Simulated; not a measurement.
# Magnetic state of TiBrO from several starts, part 2 of 2

A self-consistent run ends on one state, which hangs on the start. Several orders of TiBrO are therefore started and their energies compared.

Plane-wave spin-polarised DFT; first run at PBEsol with U = 3 eV on Ti d; each input names its own settings.

So far, largest site moment (μB): step 2 (run 1 (ferro ++)) 0.684; step 3 (start 2: antiferro +−) 0.679.

## Step 4: Run 3 (antiferro q=(1/2,0,0) +−+−)

Level of this step: PBEsol with U = 3 eV on Ti d; plane-wave spin-polarised DFT, collinear, default PAW files, self-consistent single point.

Wavevectors q are in fractions of the reciprocal vectors of the first cell as typed.

The shells start from the occupation matrices of the lowest run so far, in the hope that the orders share one orbital state.

The cell is doubled to 12 atoms to hold this order.

Input file input.yaml:

```yaml
crystal:
  lattice:
    - [6.974, 0.0, 0.0]
    - [0.0, 3.787, 0.0]
    - [0.0, 0.0, 8.529]
  atoms:
    - { symbol: Ti, position: [0.0, 0.5, 0.1108], spin: 1.0 }
    - { symbol: Ti, position: [0.5, 0.5, 0.1108], spin: -1.0 }
    - { symbol: Ti, position: [0.25, 0.0, 0.8892], spin: 1.0 }
    - { symbol: Ti, position: [0.75, 0.0, 0.8892], spin: -1.0 }
    - { symbol: Br, position: [0.25, 0.5, 0.328] }
    - { symbol: Br, position: [0.75, 0.5, 0.328] }
    - { symbol: Br, position: [0.0, 0.0, 0.672] }
    - { symbol: Br, position: [0.5, 0.0, 0.672] }
    - { symbol: O, position: [0.25, 0.5, 0.945] }
    - { symbol: O, position: [0.75, 0.5, 0.945] }
    - { symbol: O, position: [0.0, 0.0, 0.055] }
    - { symbol: O, position: [0.5, 0.0, 0.055] }
magnetization:
  spin_polarized: true
kpoints:
  mp_grid: { grid: [5, 8, 4] }
hamiltonian:
  xc: pbesol
  hubbard:
    occupation_matrices:
      a0_more:
        matrix:
          - [0.8383, 0.0, 0.0, -0.2963, 0.0]
          - [0.0, 0.2157, 0.0, 0.0, 0.0]
          - [0.0, 0.0, 0.1357, 0.0, 0.0]
          - [-0.2963, 0.0, 0.0, 0.4087, 0.0]
          - [0.0, 0.0, 0.0, 0.0, 0.1151]
      a0_less:
        matrix:
          - [0.095, 0.0, 0.0, 0.0684, 0.0]
          - [0.0, 0.1967, 0.0, 0.0, 0.0]
          - [0.0, 0.0, 0.1156, 0.0, 0.0]
          - [0.0684, 0.0, 0.0, 0.1922, 0.0]
          - [0.0, 0.0, 0.0, 0.0, 0.1017]
      a1_more:
        matrix:
          - [0.8383, 0.0, 0.0, -0.2963, 0.0]
          - [0.0, 0.2157, 0.0, 0.0, 0.0]
          - [0.0, 0.0, 0.1357, 0.0, 0.0]
          - [-0.2963, 0.0, 0.0, 0.4087, 0.0]
          - [0.0, 0.0, 0.0, 0.0, 0.1151]
      a1_less:
        matrix:
          - [0.095, 0.0, 0.0, 0.0684, 0.0]
          - [0.0, 0.1967, 0.0, 0.0, 0.0]
          - [0.0, 0.0, 0.1156, 0.0, 0.0]
          - [0.0684, 0.0, 0.0, 0.1922, 0.0]
          - [0.0, 0.0, 0.0, 0.0, 0.1017]
    sites:
      - { site: 0, l: d, u_eff: 3.0, starting_ns: [{ spin: up, occupation_matrix: a0_more }, { spin: down, occupation_matrix: a0_less }] }
      - { site: 1, l: d, u_eff: 3.0, starting_ns: [{ spin: up, occupation_matrix: a0_less }, { spin: down, occupation_matrix: a0_more }] }
      - { site: 2, l: d, u_eff: 3.0, starting_ns: [{ spin: up, occupation_matrix: a1_more }, { spin: down, occupation_matrix: a1_less }] }
      - { site: 3, l: d, u_eff: 3.0, starting_ns: [{ spin: up, occupation_matrix: a1_less }, { spin: down, occupation_matrix: a1_more }] }
    projectors: ortho-atomic
scf:
  occupations: { method: fermi_dirac, width: 0.02 }
  lower_state_search: "off"
checkpoint:
  write: ground.run
  compress: false
  write_wavefunctions: false
  write_every: 100000
```

Launch:

```bash
$ dft run input.yaml --threads 4 --pin off --max-ram 15360MiB --backend cpu --events-out ev --progress --plain --runs-dir out
```

Numbers of over 12 decimals in the logs are rounded to 6 here.

What it wrote:

```text
[...]
Crystal: 12 atoms, lattice volume = 225.255 Å³
Basis set: ecut = 420 eV, 4431 PW (Γ)
Bands: 64, of which v1, the nominal top of the filled ones, is band 50 counted from 1 (49 counted from 0)
Symmetry: 4 space group operations
[...]
k-points: 55 of 160
[...]
Starting moments: Σ|m| = 4 μB on 4 of 12 sites
[...]
Free energy (F): -23092.353848 eV
[...]
Internal energy: -23092.353848 eV  (E = F + TS)
E sigma→0 (E₀):  -23092.353848 eV
Fermi energy:    7.289803 eV
[...]
--- Specified on-site occupations, and those of the state reported ---
  electrons in the specified blocks: 9.6588 specified, 9.6661 found
[...]
Occupation matrices written to <dir>
[key lines of the parts left out:]
SCF converged after 15 iterations
Magnetization: 0.0000 μB (50.0000 up, 50.0000 down)
```

Wall time 30 s (4 threads of Arm Neoverse V1, shared host); peak memory 1.6 GiB.

Site moment by atom:

| atom | site moment (μB) |
| --- | --- |
| Ti1 | 0.668 |
| Ti2 | -0.668 |
| Ti3 | 0.668 |
| Ti4 | -0.668 |
| Br5 | 0.001 |
| Br6 | -0.001 |
| Br7 | 0.001 |
| Br8 | -0.001 |
| O9 | -0.023 |
| O10 | 0.023 |
| O11 | -0.023 |
| O12 | 0.023 |

The run ends antiferromagnetic, with moments up to 0.668 μB, 5.91 meV an atom below the first run in free energy.

## Step 5: Run 4 (antiferro q=(1/2,1/2,0) +−+−)

A self-consistent run from these starting moments shows which magnetic state they lead to.

To compare like with like, the orbital state of the lowest run so far is carried over.

This order needs a doubled cell of 12 atoms.

This run holds the same structure in another cell (b 3.787 → 5.148 Å, γ 90.0 → 47.4°).

Input file input.yaml:

```yaml
crystal:
  lattice:
    - [6.974, 0.0, 0.0]
    - [3.487, 3.787, 0.0]
    - [0.0, 0.0, 8.529]
  atoms:
    - { symbol: Ti, position: [0.75, 0.5, 0.1108], spin: 1.0 }
    - { symbol: Ti, position: [0.25, 0.5, 0.1108], spin: -1.0 }
    - { symbol: Ti, position: [0.25, 0.0, 0.8892], spin: 1.0 }
    - { symbol: Ti, position: [0.75, 0.0, 0.8892], spin: -1.0 }
    - { symbol: Br, position: [0.0, 0.5, 0.328] }
    - { symbol: Br, position: [0.5, 0.5, 0.328] }
    - { symbol: Br, position: [0.0, 0.0, 0.672] }
    - { symbol: Br, position: [0.5, 0.0, 0.672] }
    - { symbol: O, position: [0.0, 0.5, 0.945] }
    - { symbol: O, position: [0.5, 0.5, 0.945] }
    - { symbol: O, position: [0.0, 0.0, 0.055] }
    - { symbol: O, position: [0.5, 0.0, 0.055] }
magnetization:
  spin_polarized: true
kpoints:
  mp_grid: { grid: [6, 8, 4] }
hamiltonian:
  xc: pbesol
  hubbard:
    occupation_matrices:
      a0_more:
        matrix:
          - [0.8395, -0.0026, 0.0, -0.2906, 0.0]
          - [-0.0026, 0.2169, 0.0, 0.0007, 0.0]
          - [0.0, 0.0, 0.1334, 0.0, 0.0]
          - [-0.2906, 0.0007, 0.0, 0.3978, 0.0]
          - [0.0, 0.0, 0.0, 0.0, 0.1164]
      a0_less:
        matrix:
          - [0.1016, 0.0002, 0.0, 0.0714, 0.0]
          - [0.0002, 0.1977, 0.0, 0.0005, 0.0]
          - [0.0, 0.0, 0.1182, 0.0, 0.0]
          - [0.0714, 0.0005, 0.0, 0.1932, 0.0]
          - [0.0, 0.0, 0.0, 0.0, 0.1018]
      a1_more:
        matrix:
          - [0.8395, -0.0026, 0.0, -0.2906, 0.0]
          - [-0.0026, 0.2169, 0.0, 0.0007, 0.0]
          - [0.0, 0.0, 0.1334, 0.0, 0.0]
          - [-0.2906, 0.0007, 0.0, 0.3978, 0.0]
          - [0.0, 0.0, 0.0, 0.0, 0.1164]
      a1_less:
        matrix:
          - [0.1016, 0.0002, 0.0, 0.0714, 0.0]
          - [0.0002, 0.1977, 0.0, 0.0005, 0.0]
          - [0.0, 0.0, 0.1182, 0.0, 0.0]
          - [0.0714, 0.0005, 0.0, 0.1932, 0.0]
          - [0.0, 0.0, 0.0, 0.0, 0.1018]
    sites:
      - { site: 0, l: d, u_eff: 3.0, starting_ns: [{ spin: up, occupation_matrix: a0_more }, { spin: down, occupation_matrix: a0_less }] }
      - { site: 1, l: d, u_eff: 3.0, starting_ns: [{ spin: up, occupation_matrix: a0_less }, { spin: down, occupation_matrix: a0_more }] }
      - { site: 2, l: d, u_eff: 3.0, starting_ns: [{ spin: up, occupation_matrix: a1_more }, { spin: down, occupation_matrix: a1_less }] }
      - { site: 3, l: d, u_eff: 3.0, starting_ns: [{ spin: up, occupation_matrix: a1_less }, { spin: down, occupation_matrix: a1_more }] }
    projectors: ortho-atomic
scf:
  occupations: { method: fermi_dirac, width: 0.02 }
  lower_state_search: "off"
checkpoint:
  write: ground.run
  compress: false
  write_wavefunctions: false
  write_every: 100000
```

What it wrote:

```text
[...]
Free energy (F): -23092.352244 eV
[...]
Internal energy: -23092.352244 eV  (E = F + TS)
E sigma→0 (E₀):  -23092.352244 eV
Fermi energy:    7.329536 eV
[...]
--- Specified on-site occupations, and those of the state reported ---
  electrons in the specified blocks: 9.6660 specified, 9.6659 found
[...]
Occupation matrices written to <dir>
[key lines of the parts left out:]
SCF converged after 14 iterations
Magnetization: 0.0000 μB (50.0000 up, 50.0000 down)
```

Elapsed: 44 s, on 4 threads; peak memory 2.4 GiB; 2.9 min of CPU time.

The run ends antiferromagnetic, with moments up to 0.667 μB, 5.77 meV an atom below the first run in free energy.

## Step 6: Order 5, typed as antiferro q=(0,1/2,0) +−+−

The density is converged from the given moments; the state reached depends on that start.

The shells start from the occupation matrices of the lowest run so far, in the hope that the orders share one orbital state.

This order needs a doubled cell of 12 atoms.

This run holds the same structure in another cell (a 6.974 → 3.487 Å, b 5.148 → 7.574 Å, γ 47.4 → 90.0°).

input.yaml, the sections that differ from step 5:

```yaml
crystal:
  lattice:
    - [3.487, 0.0, 0.0]
    - [0.0, 7.574, 0.0]
    - [0.0, 0.0, 8.529]
  atoms:
    - { symbol: Ti, position: [0.0, 0.25, 0.1108], spin: 1.0 }
    - { symbol: Ti, position: [0.0, 0.75, 0.1108], spin: -1.0 }
    - { symbol: Ti, position: [0.5, 0.0, 0.8892], spin: 1.0 }
    - { symbol: Ti, position: [0.5, 0.5, 0.8892], spin: -1.0 }
    - { symbol: Br, position: [0.5, 0.25, 0.328] }
    - { symbol: Br, position: [0.5, 0.75, 0.328] }
    - { symbol: Br, position: [0.0, 0.0, 0.672] }
    - { symbol: Br, position: [0.0, 0.5, 0.672] }
    - { symbol: O, position: [0.5, 0.25, 0.945] }
    - { symbol: O, position: [0.5, 0.75, 0.945] }
    - { symbol: O, position: [0.0, 0.0, 0.055] }
    - { symbol: O, position: [0.0, 0.5, 0.055] }
kpoints:
  mp_grid: { grid: [10, 4, 4] }
# magnetization, hamiltonian, scf, checkpoint: as in step 5
```

What it wrote:

```text
[...]
Crystal: 12 atoms, lattice volume = 225.255 Å³
Basis set: ecut = 420 eV, 4391 PW (Γ)
Bands: 64, of which v1, the nominal top of the filled ones, is band 50 counted from 1 (49 counted from 0)
Symmetry: 2 space group operations
k-points: 84 of 160
[...]
Starting moments: Σ|m| = 4 μB on 4 of 12 sites
[...]
Free energy (F): -23092.278057 eV
[...]
Internal energy: -23092.278057 eV  (E = F + TS)
E sigma→0 (E₀):  -23092.278057 eV
Fermi energy:    7.354123 eV
[...]
--- Specified on-site occupations, and those of the state reported ---
  electrons in the specified blocks: 9.6660 specified, 9.6569 found
[...]
Occupation matrices written to <dir>
[key lines of the parts left out:]
SCF converged after 15 iterations
Magnetization: 0.0000 μB (50.0000 up, 50.0000 down)
```

Run time: 36 s. Hardware: 4 threads; peak memory 2.1 GiB; 2.4 min of CPU time.

The run ends antiferromagnetic, with moments up to 0.681 μB, 0.411 meV an atom above the first run in free energy.

## Step 7: Order 6, typed as ferro ++

The same order again, its shells started from the orbital state of the lowest run.

Input file input.yaml:

```yaml
crystal:
  lattice:
    - [3.487, 0.0, 0.0]
    - [0.0, 3.787, 0.0]
    - [0.0, 0.0, 8.529]
  atoms:
    - { symbol: Ti, position: [0.0, 0.5, 0.1108], spin: 1.0 }
    - { symbol: Ti, position: [0.5, 0.0, 0.8892], spin: 1.0 }
    - { symbol: Br, position: [0.5, 0.5, 0.328] }
    - { symbol: Br, position: [0.0, 0.0, 0.672] }
    - { symbol: O, position: [0.5, 0.5, 0.945] }
    - { symbol: O, position: [0.0, 0.0, 0.055] }
magnetization:
  spin_polarized: true
kpoints:
  mp_grid: { grid: [10, 8, 4] }
hamiltonian:
  xc: pbesol
  hubbard:
    occupation_matrices:
      a0_more:
        matrix:
          - [0.8395, -0.0026, 0.0, -0.2906, 0.0]
          - [-0.0026, 0.2169, 0.0, 0.0007, 0.0]
          - [0.0, 0.0, 0.1334, 0.0, 0.0]
          - [-0.2906, 0.0007, 0.0, 0.3978, 0.0]
          - [0.0, 0.0, 0.0, 0.0, 0.1164]
      a0_less:
        matrix:
          - [0.1016, 0.0002, 0.0, 0.0714, 0.0]
          - [0.0002, 0.1977, 0.0, 0.0005, 0.0]
          - [0.0, 0.0, 0.1182, 0.0, 0.0]
          - [0.0714, 0.0005, 0.0, 0.1932, 0.0]
          - [0.0, 0.0, 0.0, 0.0, 0.1018]
      a1_more:
        matrix:
          - [0.8395, -0.0026, 0.0, -0.2906, 0.0]
          - [-0.0026, 0.2169, 0.0, 0.0007, 0.0]
          - [0.0, 0.0, 0.1334, 0.0, 0.0]
          - [-0.2906, 0.0007, 0.0, 0.3978, 0.0]
          - [0.0, 0.0, 0.0, 0.0, 0.1164]
      a1_less:
        matrix:
          - [0.1016, 0.0002, 0.0, 0.0714, 0.0]
          - [0.0002, 0.1977, 0.0, 0.0005, 0.0]
          - [0.0, 0.0, 0.1182, 0.0, 0.0]
          - [0.0714, 0.0005, 0.0, 0.1932, 0.0]
          - [0.0, 0.0, 0.0, 0.0, 0.1018]
    sites:
      - { site: 0, l: d, u_eff: 3.0, starting_ns: [{ spin: up, occupation_matrix: a0_more }, { spin: down, occupation_matrix: a0_less }] }
      - { site: 1, l: d, u_eff: 3.0, starting_ns: [{ spin: up, occupation_matrix: a1_more }, { spin: down, occupation_matrix: a1_less }] }
    projectors: ortho-atomic
scf:
  occupations: { method: fermi_dirac, width: 0.02 }
  lower_state_search: "off"
checkpoint:
  write: ground.run
  compress: false
  write_wavefunctions: false
  write_every: 100000
```

What it wrote:

```text
[...]
Crystal: 6 atoms, lattice volume = 112.628 Å³
Basis set: ecut = 420 eV, 2215 PW (Γ)
Bands: 32, of which v1, the nominal top of the filled ones, is band 25 counted from 1 (24 counted from 0)
Symmetry: 4 space group operations
k-points: 110 of 320
[...]
Starting moments: Σ|m| = 2 μB on 2 of 6 sites
[...]
Free energy (F): -11546.141492 eV
[...]
Internal energy: -11546.141492 eV  (E = F + TS)
E sigma→0 (E₀):  -11546.141492 eV
Fermi energy:    7.267412 eV
[...]
--- Specified on-site occupations, and those of the state reported ---
  electrons in the specified blocks: 4.8330 specified, 4.8296 found
[...]
Occupation matrices written to <dir>
[key lines of the parts left out:]
SCF converged after 14 iterations
Magnetization: 2.0000 μB (26.0000 up, 24.0000 down)
```

It took 19 s on 4 threads; peak memory 0.95 GiB; 72 s of CPU time.

The run ends ferromagnetic, with moments up to 0.684 μB.

It ends on the same state as the earlier run of this order.

## Step 8: Start 7: antiferro +−

The same order again, its shells started from the orbital state of the lowest run.

Changes to input.yaml since step 7:

```diff
@@ -7,3 +7,3 @@
     - { symbol: Ti, position: [0.0, 0.5, 0.1108], spin: 1.0 }
-    - { symbol: Ti, position: [0.5, 0.0, 0.8892], spin: 1.0 }
+    - { symbol: Ti, position: [0.5, 0.0, 0.8892], spin: -1.0 }
     - { symbol: Br, position: [0.5, 0.5, 0.328] }
@@ -50,3 +50,3 @@
       - { site: 0, l: d, u_eff: 3.0, starting_ns: [{ spin: up, occupation_matrix: a0_more }, { spin: down, occupation_matrix: a0_less }] }
-      - { site: 1, l: d, u_eff: 3.0, starting_ns: [{ spin: up, occupation_matrix: a1_more }, { spin: down, occupation_matrix: a1_less }] }
+      - { site: 1, l: d, u_eff: 3.0, starting_ns: [{ spin: up, occupation_matrix: a1_less }, { spin: down, occupation_matrix: a1_more }] }
     projectors: ortho-atomic
```

What it wrote:

```text
[...]
Crystal: 6 atoms, lattice volume = 112.628 Å³
Basis set: ecut = 420 eV, 2215 PW (Γ)
Bands: 32, of which v1, the nominal top of the filled ones, is band 25 counted from 1 (24 counted from 0)
Symmetry: 2 space group operations
k-points: 110 of 320 (time reversal used)
[...]
Starting moments: Σ|m| = 2 μB on 2 of 6 sites
[...]
Free energy (F): -11546.138587 eV
[...]
Internal energy: -11546.138587 eV  (E = F + TS)
E sigma→0 (E₀):  -11546.138587 eV
Fermi energy:    7.332031 eV
[...]
--- Specified on-site occupations, and those of the state reported ---
  electrons in the specified blocks: 4.8330 specified, 4.8272 found
[...]
Occupation matrices written to <dir>
[key lines of the parts left out:]
SCF converged after 18 iterations
Magnetization: 0.0000 μB (25.0000 up, 25.0000 down)
```

It took 43 s on 4 threads; peak memory 0.95 GiB.

The run ends antiferromagnetic, with moments up to 0.679 μB, 0.484 meV an atom above the first run in free energy.

It ends on the same state as the earlier run of this order.

## Step 9: Ranking

Lowest of the starts tried; no proof of the ground state. Ranking, by row:

| typed order | final state | order kept | energy over the lowest (meV an atom) | energy (meV a magnetic atom) | largest moment (μB) | net moment (μB a cell) | atoms |
| --- | --- | --- | --- | --- | --- | --- | --- |
| antiferro q=(1/2,0,0) +-+- | antiferromagnetic | yes | 0 | 0 | 0.668 | 0 | 12 |
| antiferro q=(1/2,1/2,0) +-+- | antiferromagnetic | yes | 0.134 | 0.401 | 0.667 | 0 | 12 |
| ferro ++ | ferromagnetic | yes | 5.905 | 17.72 | 0.684 | 2 | 6 |
| antiferro q=(0,1/2,0) +-+- | antiferromagnetic | yes | 6.316 | 18.95 | 0.681 | 0 | 12 |
| antiferro +- | antiferromagnetic | yes | 6.39 | 19.17 | 0.679 | 0 | 6 |

## Step 10: What came out

| Item | Value |
| --- | --- |
| lowest state found | antiferromagnetic (typed antiferro q=(1/2,0,0) +−+−) |
| largest site moment in that state | 0.668 μB |
| net moment a cell in that state | 0 μB |
| next state | antiferromagnetic, 0.401 meV a magnetic atom higher |

**Reading.** Of the runs that finished, the antiferromagnetic state from the start «antiferro q=(1/2,0,0) +−+−» lies lowest, with moments up to 0.668 μB, 0.40 meV a magnetic atom below the next, another antiferromagnetic state. The two lowest states lie so close that the mesh, the functional or spin–orbit coupling could swap them. The moments on Ti change by no more than 3 % between the orders, so they keep their size.

To bear in mind: The k meshes of the cells are not all equivalent, which blurs small differences. Only 5 distinct end states were reached, which is no proof of the ground state: further patterns and wavevectors are not in the ranking. The cell is a database entry; whether it is the phase that this substance takes at low temperature was not checked, so the results belong to this structure alone. The program's own search for lower states was off in the run that this rests on.

[Logs and program files are shortened in this print: banners, set-up blocks, solver, clock and traceback lines can be left out without a mark of their own.]

[Logs are printed without paths, hosts, clocks, repeated set-up lines and the standing remarks that a program may print on its own settings, such as how far it seeks lower states.]

[Hosts, paths, dates, database ids (printed as entryN), source tags and the programs' standing remarks are cut or masked in the printed files.]

[Where a cell is said to come from a database of computed structures, the database is the Materials Project.]
